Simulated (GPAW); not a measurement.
**BeSe (F-43m): refractive index against wavelength**

The refractive index of BeSe (F-43m) below the direct gap (4.70 eV on the mesh) is read from one computed spectrum, n = √(Re ε).

Cell: a, b, c = 3.585, 3.585, 3.585 Å (primitive vectors), 2 atoms.

Method: GPAW 26.7.0, PBE, RPA, k-mesh 12×12×12, local fields up to 50 eV, Lorentzian half width 0.15 eV.

Launch of the response step: `OMP_NUM_THREADS=1 python df.py`. The run took 45 s, its band step included, on 1 thread of Arm Neoverse V1 (shared host).

| wavelength (nm) | photon energy E (eV) | n |
| --- | --- | --- |
| 1064 | 1.165 | 2.4103 |
| 850 | 1.459 | 2.4274 |
| 700 | 1.771 | 2.4508 |
| 633 | 1.959 | 2.4676 |
| 532 | 2.331 | 2.5081 |
| 450 | 2.755 | 2.5684 |
| 405 | 3.061 | ? |

In the single-oscillator model n² − 1 = E₀E_d/(E₀² − E²), so 1/(n² − 1) = E₀/E_d − E²/(E₀E_d) is linear in E².

Working, on the rows shown:

| x = E² (eV²) | y = 1/(n² − 1) |
| --- | --- |
| 1.35784 | 0.20792 |
| 2.12762 | 0.204404 |
| 3.13716 | 0.199744 |
| 3.83641 | 0.1965 |
| 5.43137 | 0.189016 |
| 7.59115 | 0.178677 |

Means: x̄ = 3.9136, ȳ = 0.19604. Σ(x − x̄)(y − ȳ) = -0.1227, Σ(x − x̄)² = 26.16. Slope = -0.1227 / 26.16 = -0.004692; intercept = ȳ − slope · x̄ = 0.2144. Turned back into n, the line misses the rows shown by at most 0.00069.

Fill in the last column of the withheld row.

At x = 9.3718 the line gives y = 0.17044, that is 2.6206. The run gave 2.6237, so the extrapolation is off by 0.0031, 1.5 % of the range in the table.

Refitted with all rows, the slope is -0.004735 and the intercept 0.21454. These give E₀ = √(intercept/−slope) = 6.73 eV and E_d = E₀/intercept = 31.4 eV; E₀ is 1.4 times the direct gap. The electronic limit at long wavelengths, without lattice vibrations, is n = √(1 + 1/intercept) = 2.379. The cell comes from an older database entry, whose edges can be off by a per cent or so. Excitons are left out; PBE gaps are as a rule too small. The values come from a sum over the points of one k-mesh and carry its error, which grows as the direct gap shrinks. The local-field cutoff holds few shells of reciprocal vectors for this small cell, so ε∞ can read a few per cent high. Spin-orbit coupling is left out.
